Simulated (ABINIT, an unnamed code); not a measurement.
# Au (Gold): electron-phonon coupling, part 4 of 6

Aim: phonons of metallic Au (Gold) and how strongly they couple to the electrons.

ABINIT 10.8.3; DFT PBE, scalar-relativistic, plane waves, PseudoDojo norm-conserving pseudopotentials.

So far. Step 7 (Dispersion): All branches are real along the path. Step 8 (Sums over the zone): At 300 K the heat capacity has reached 99 % of the Dulong-Petit value. The relaxed cell has a = 4.155 Å (conventional setting).

The database entry behind the starting cell differs from later determinations by our own check (0.1 to 0.3 % short, probably kX units), so it need not match the best structure at ambient conditions.

## 10. Coupling on the Fermi surface

The double-delta sum over the Fermi surface is done by tetrahedra, which need no width.

Contents of eph.abi:

```
# electron-phonon driver
optdriver 7
eph_task 1
getwfk_filepath "nscfo_WFK"
getddb_filepath "all_DDB"
getdvdb_filepath "all_DVDB"
ddb_ngqpt 4 4 4
eph_intmeth 2
eph_fsewin 0.15
symdynmat 0
dipdip 0
dipquad 0
quadquad 0
ph_ngqpt 12 12 12
ph_nqshift 1
ph_qshift 0.0 0.0 0.0
ph_intmeth 1
ph_smear 3.0 meV
ph_ndivsm 8
ph_nqpath 3
ph_qpath 
    0.0 0.0 0.0
    0.5 0.0 0.5
    0.625 0.25 0.625
prtphdos 0

# basis, mesh and filling
ecut 32.0
ngkpt 24 24 24
nshiftk 1
shiftk 0.0 0.0 0.0
istwfk *1
occopt 7
tsmear 0.01
nband 16
nstep 100
diemac 1000000.0
prtebands 0
prtgsr 0

# cell and atoms
acell 5.552466085 5.552466085 5.552466085
rprim 
    0.0 0.7071067812 0.7071067812
    0.7071067812 0.0 0.7071067812
    0.7071067812 0.7071067812 0.0
ntypat 1
znucl 79
natom 1
typat 1
xred 
    0.0 0.0 0.0
pp_dirpath "./pseudo"
pseudos "Au.upf"
```

Launch:

```sh
mrgdv merge all_DVDB dfpt_gammao_POT1 dfpt_qo_DS1_POT1 dfpt_qo_DS1_POT2 dfpt_qo_DS2_POT1 dfpt_qo_DS2_POT2 dfpt_qo_DS3_POT1 dfpt_qo_DS4_POT1 dfpt_qo_DS4_POT2 dfpt_qo_DS4_POT3 dfpt_qo_DS5_POT1 dfpt_qo_DS5_POT3 dfpt_qo_DS6_POT1 dfpt_qo_DS7_POT1 dfpt_qo_DS7_POT2
OMP_NUM_THREADS=1 mpirun -n 8 abinit eph.abi > eph.log
```

eph.abo, the main output file:

```text
[banners, grids, parts of the stress and lines that vanish by symmetry left out]
- input  file    -> eph.abi
- output file    -> eph.abo
- root for input  files -> ephi
- root for output files -> epho

 Symmetries : space group Fm -3 m (#225); Bravais cF (face-center cubic)
================================================================================
 Values of the parameters that define the memory need of the present run
     intxc =       0    ionmov =       0      iscf =       7    lmnmax =       7
     lnmax =       7     mgfft =      30  mpssoang =       4    mqgrid =    3001
     natom =       1  nloc_mem =       1    nspden =       1   nspinor =       1
    nsppol =       1      nsym =      48    n1xccc =    2501    ntypat =       1
    occopt =       7   xclevel =       2
-    mband =          16        mffmem =           1         mkmem =          52
       mpw =        1063          nfft =       27000          nkpt =         413
================================================================================
================================================================================

--------------------------------------------------------------------------------
------------- Echo of variables that govern the present computation ------------
--------------------------------------------------------------------------------
-
- outvars: echo of selected default values
-   iomode0 =  0 , fftalg0 =312 , wfoptalg0 =  0
-
- outvars: echo of global parameters not present in the input file
-  max_nthreads =    1
-
 -outvars: echo values of preprocessed input variables --------
            acell      5.5524660850E+00  5.5524660850E+00  5.5524660850E+00 Bohr
              amu      1.96966540E+02
        ddb_ngqpt        4    4    4
           dipdip           0
          dipquad           0
             ecut      3.20000000E+01 Hartree
       eph_fsewin      1.50000000E-01 Hartree
-          fftalg         312
           istwfk        1    0    0    0    0    0    0    0    0    0
                         0    0    1    0    0    0    0    0    0    0
                         0    0    0    0    0    0    0    0    0    0
                         0    0    0    0    0    0    0    0    0    0
                         0    0    0    0    0    0    0    0    0    0
                       outvar_i_n : Printing only first  50 k-points.
              ixc     -101130
              kpt      0.00000000E+00  0.00000000E+00  0.00000000E+00
                       4.16666667E-02  0.00000000E+00  0.00000000E+00
                       8.33333333E-02  0.00000000E+00  0.00000000E+00
                       1.25000000E-01  0.00000000E+00  0.00000000E+00
                       [...]
                       outvar_i_n : Printing only first  50 k-points.
         kptrlatt       24    0    0      0   24    0      0    0   24
          kptrlen      1.33259186E+02
P           mkmem          52
            natom           1
            nband          16
            ngfft          30      30      30
             nkpt         413
            nstep         100
             nsym          48
           ntypat           1
              occ      2.000000  2.000000  2.000000  2.000000  2.000000  2.000000
                       2.000000  2.000000  2.000000  1.000000  0.000000  0.000000
                       0.000000  0.000000  0.000000  0.000000
                       2.000000  2.000000  2.000000  2.000000  2.000000  2.000000
                       [...]
                       prtocc : prtvol=0, do not print more k-points.
           occopt           7
        optdriver           7
       ph_intmeth        1
        ph_ndivsm           8
         ph_ngqpt       12   12   12
        ph_nqpath           3
         ph_smear      1.10247967E-04 Hartree
        prtebands           0
           prtgsr           0
         prtphdos           0
         quadquad           0
            rprim      0.0000000000E+00  7.0710678120E-01  7.0710678120E-01
                       7.0710678120E-01  0.0000000000E+00  7.0710678120E-01
                       7.0710678120E-01  7.0710678120E-01  0.0000000000E+00
          spgroup         225
        symdynmat        0
           symrel      1  0  0   0  1  0   0  0  1      -1  0  0   0 -1  0   0  0 -1
                       0 -1  1   0 -1  0   1 -1  0       0  1 -1   0  1  0  -1  1  0
                      -1  0  0  -1  0  1  -1  1  0       1  0  0   1  0 -1   1 -1  0
                       0  1 -1   1  0 -1   0  0 -1       0 -1  1  -1  0  1   0  0  1
                       [...]
            typat      1
              wtk        0.00007    0.00058    0.00058    0.00058    0.00058    0.00058
                         0.00058    0.00058    0.00058    0.00058    0.00058    0.00058
                         0.00029    0.00043    0.00174    0.00174    0.00174    0.00174
                         0.00174    0.00174    0.00174    0.00174    0.00174    0.00174
                       [...]
                       outvars : Printing only first  50 k-points.
            znucl       79.00000

================================================================================

 chkinp: Checking input parameters for consistency.

================================================================================
== DATASET  1 ==================================================================
-   mpi_nproc: 8, omp_nthreads: 1 (-1 if OMP is not activated)

--- !DatasetInfo
iteration_state: {dtset: 1, }
dimensions: {natom: 1, nkpt: 413, mband: 16, nsppol: 1, nspinor: 1, nspden: 1, mpw: 1063, }
cutoff_energies: {ecut:  32.0, pawecutdg:  -1.0, }
electrons: {nelect:   1.90000000E+01, charge:   0.00000000E+00, occopt:   7.00000000E+00, tsmear:   1.00000000E-02, }
meta: {optdriver: 7, eph_task: 1, }
...

 mkfilename: getwfk from: nscfo_WFK

 mkfilename: getddb from: all_DDB

 mkfilename: getdvdb from: all_DVDB

- Reading GS states from WFK file: nscfo_WFK
- Reading DDB from file: all_DDB
- Reading DVDB from file: all_DVDB

  ==== Info on the Cryst% object ====
 Real(R)+Recip(G) space primitive vectors, cartesian coordinates (Bohr,Bohr^-1):
 R(1)=  0.0000000  3.9261864  3.9261864  G(1)= -0.1273500  0.1273500  0.1273500
 R(2)=  3.9261864  0.0000000  3.9261864  G(2)=  0.1273500 -0.1273500  0.1273500
 R(3)=  3.9261864  3.9261864  0.0000000  G(3)=  0.1273500  0.1273500 -0.1273500
 Unit cell volume ucvol=  1.2104385E+02 bohr^3
 Angles (23,13,12)=  6.00000000E+01  6.00000000E+01  6.00000000E+01 degrees
 Time-reversal symmetry is present
 Reduced atomic positions [iatom, xred, symbol]:
    1)    0.0000000  0.0000000  0.0000000  Au

 DDB file with 8 blocks has been read.
- Cannot find dielectric tensor and Born effective charges in DDB file: all_DDB
 Values initialized with zeros.
- Cannot find quadrupole tensor in DDB file: all_DDB
 Values initialized with zeros.
       Homogeneous q point set in the B.Z.
 Grid q points  :       64
  1)   0.00000000E+00  0.00000000E+00  0.00000000E+00
  2)   2.50000000E-01  0.00000000E+00  0.00000000E+00
  3)   5.00000000E-01  0.00000000E+00  0.00000000E+00
  4)  -2.50000000E-01  0.00000000E+00  0.00000000E+00
  5)   0.00000000E+00  2.50000000E-01  0.00000000E+00
  6)   2.50000000E-01  2.50000000E-01  0.00000000E+00
  7)   5.00000000E-01  2.50000000E-01  0.00000000E+00
  8)  -2.50000000E-01  2.50000000E-01  0.00000000E+00
  9)   0.00000000E+00  5.00000000E-01  0.00000000E+00
 10)   2.50000000E-01  5.00000000E-01  0.00000000E+00
 11)   5.00000000E-01  5.00000000E-01  0.00000000E+00
 12)  -2.50000000E-01  5.00000000E-01  0.00000000E+00
 13)   0.00000000E+00 -2.50000000E-01  0.00000000E+00
 14)   2.50000000E-01 -2.50000000E-01  0.00000000E+00
[...]
58)   2.50000000E-01  5.00000000E-01 -2.50000000E-01
 59)   5.00000000E-01  5.00000000E-01 -2.50000000E-01
 60)  -2.50000000E-01  5.00000000E-01 -2.50000000E-01
 61)   0.00000000E+00 -2.50000000E-01 -2.50000000E-01
 62)   2.50000000E-01 -2.50000000E-01 -2.50000000E-01
 63)   5.00000000E-01 -2.50000000E-01 -2.50000000E-01
 64)  -2.50000000E-01 -2.50000000E-01 -2.50000000E-01

 The interatomic forces have been obtained

--- Pseudopotential description ------------------------------------------------
- pspini: atom type   1  psp file is ./pseudo/Au.upf

   6.12448423E+02                                ecore*ucvol(ha*bohr**3)
--------------------------------------------------------------------------------

 Linear tetrahedron method.
 Mesh step:  10.0 (meV) with npts: 14649
 From emin: ***** to emax:  43.8 (eV)
 Number of k-points in the IBZ: 413
 Fermi level:   1.20855999E+01 (eV)
 Total electron DOS at Fermi level in states/eV:   2.94037920E-01
 Total number of electrons at eF:   19.0

- Writing electron DOS to file: epho_EDOS

 ==== Fermi surface info ====
 FS integration done with tetrahedron method
 Total number of k-points in the full mesh: 13824
 For spin: 1
    Number of BZ k-points close to the Fermi surface: 13824 [100.0 %]
    Maximum number of bands crossing the Fermi level: 5
    min band: 7
    Max band: 11

 q-point =    0.000000E+00    0.000000E+00    0.000000E+00
 Mode number    Frequency (Ha)  Linewidth (Ha)  Lambda(q,n)
    1        0.000000E+00    0.000000E+00    0.000000E+00
    2        0.000000E+00    0.000000E+00    0.000000E+00
    3        0.000000E+00    0.000000E+00    0.000000E+00

 q-point =    2.500000E-01    0.000000E+00    0.000000E+00
 Mode number    Frequency (Ha)  Linewidth (Ha)  Lambda(q,n)
    1        1.529249E-04    2.848813E-08    4.846229E-02
    2        1.529249E-04    2.848815E-08    4.846233E-02
    3        4.289394E-04    2.006420E-07    4.338366E-02

 q-point =    5.000000E-01    0.000000E+00    0.000000E+00
 Mode number    Frequency (Ha)  Linewidth (Ha)  Lambda(q,n)
    1        2.449938E-04    4.534382E-08    3.005413E-02
    2        2.449938E-04    4.534382E-08    3.005413E-02
    3        6.315214E-04    2.951462E-07    2.944131E-02

 q-point =    2.500000E-01    2.500000E-01    0.000000E+00
 Mode number    Frequency (Ha)  Linewidth (Ha)  Lambda(q,n)
    1        2.227634E-04    3.455973E-08    2.770632E-02
    2        2.227634E-04    3.455973E-08    2.770632E-02
    3        4.514058E-04    1.817104E-06    3.547658E-01

 q-point =    5.000000E-01    2.500000E-01    0.000000E+00
 Mode number    Frequency (Ha)  Linewidth (Ha)  Lambda(q,n)
    1        2.861380E-04    1.609773E-07    7.821851E-02
[...]
q-point =   -2.500000E-01    2.500000E-01    0.000000E+00
 Mode number    Frequency (Ha)  Linewidth (Ha)  Lambda(q,n)
[...]
3        5.250965E-04    3.533893E-07    5.098838E-02

 q-point =    5.000000E-01    5.000000E-01    0.000000E+00
 Mode number    Frequency (Ha)  Linewidth (Ha)  Lambda(q,n)
    1        3.488843E-04    1.570618E-08    5.133384E-03
    2        3.488843E-04    1.570617E-08    5.133384E-03
    3        6.098435E-04    3.890623E-07    4.161774E-02

 q-point =   -2.500000E-01    5.000000E-01    2.500000E-01
 Mode number    Frequency (Ha)  Linewidth (Ha)  Lambda(q,n)
    1        3.312739E-04    4.666778E-07    1.691760E-01
    2        4.742328E-04    3.832344E-07    6.779185E-02
    3        4.742328E-04    3.832327E-07    6.779155E-02

 lambda=   0.2006

== END DATASET(S) ==============================================================
================================================================================

 -outvars: echo values of variables after computation
            acell      5.5524660850E+00  5.5524660850E+00  5.5524660850E+00 Bohr
           etotal      0.0000000000E+00
            fcart      0.0000000000E+00  0.0000000000E+00  0.0000000000E+00
           strten      0.0000000000E+00  0.0000000000E+00  0.0000000000E+00
================================================================================
```

This step gave:

| Quantity | Value |
| --- | --- |
| electron-phonon coupling constant | 0.2006 |
| density of states at the Fermi level | 0.2940 states/eV/cell |
| logarithmic mean frequency weighted by the coupling | 112.3 K |

Couplings of single modes at the solved wavevectors; frequencies and widths converted from Hartree. Mode couplings:

```tsv
q (fractions)	mode	frequency (cm⁻¹)	lambda	linewidth (GHz)
0.25 0 0	1	33.6	0.0485	0.19
0.25 0 0	2	33.6	0.0485	0.19
0.25 0 0	3	94.1	0.0434	1.32
0.5 0 0	1	53.8	0.0301	0.3
0.5 0 0	2	53.8	0.0301	0.3
0.5 0 0	3	138.6	0.0294	1.94
0.25 0.25 0	1	48.9	0.0277	0.23
0.25 0.25 0	2	48.9	0.0277	0.23
0.25 0.25 0	3	99.1	0.3548	11.96
0.5 0.25 0	1	62.8	0.0782	1.06
0.5 0.25 0	2	75.7	0.113	2.23
0.5 0.25 0	3	123.4	0.027	1.41
-0.25 0.25 0	1	49.2	5.00e-4	0
-0.25 0.25 0	2	76.9	0.0879	1.78
-0.25 0.25 0	3	115.2	0.051	2.33
0.5 0.5 0	1	76.6	0.0051	0.1
0.5 0.5 0	2	76.6	0.0051	0.1
0.5 0.5 0	3	133.8	0.0416	2.56
-0.25 0.5 0.25	1	72.7	0.1692	3.07
-0.25 0.5 0.25	2	104.1	0.0678	2.52
-0.25 0.5 0.25	3	104.1	0.0678	2.52
```

ω_log is not in the output file: it is worked out here from the mode couplings with the weights of the stars. The run also writes an interpolated α²F; it is smeared by 3 meV, which distorts soft spectra, and is not used here.

λ sums to 0.20 on the q mesh, where the acoustic modes at Γ count as zero; the strongest single coupling, 0.35, is that of mode 3 at q = (0.25 0.25 0) (the Gaussian sums give totals of 0.18 and 0.20), a spike that the Gaussian sums don't show.

(Part 4 of 6 ends here.)

[Host names and launcher messages were left out of these logs when they were recorded.]

[Logs are printed without paths, hosts, clocks, repeated set-up lines and the standing remarks that a program may print on its own settings, such as how far it seeks lower states.]

[Hosts, paths, dates, database ids (printed as entryN), source tags and the programs' standing remarks are cut or masked in the printed files.]
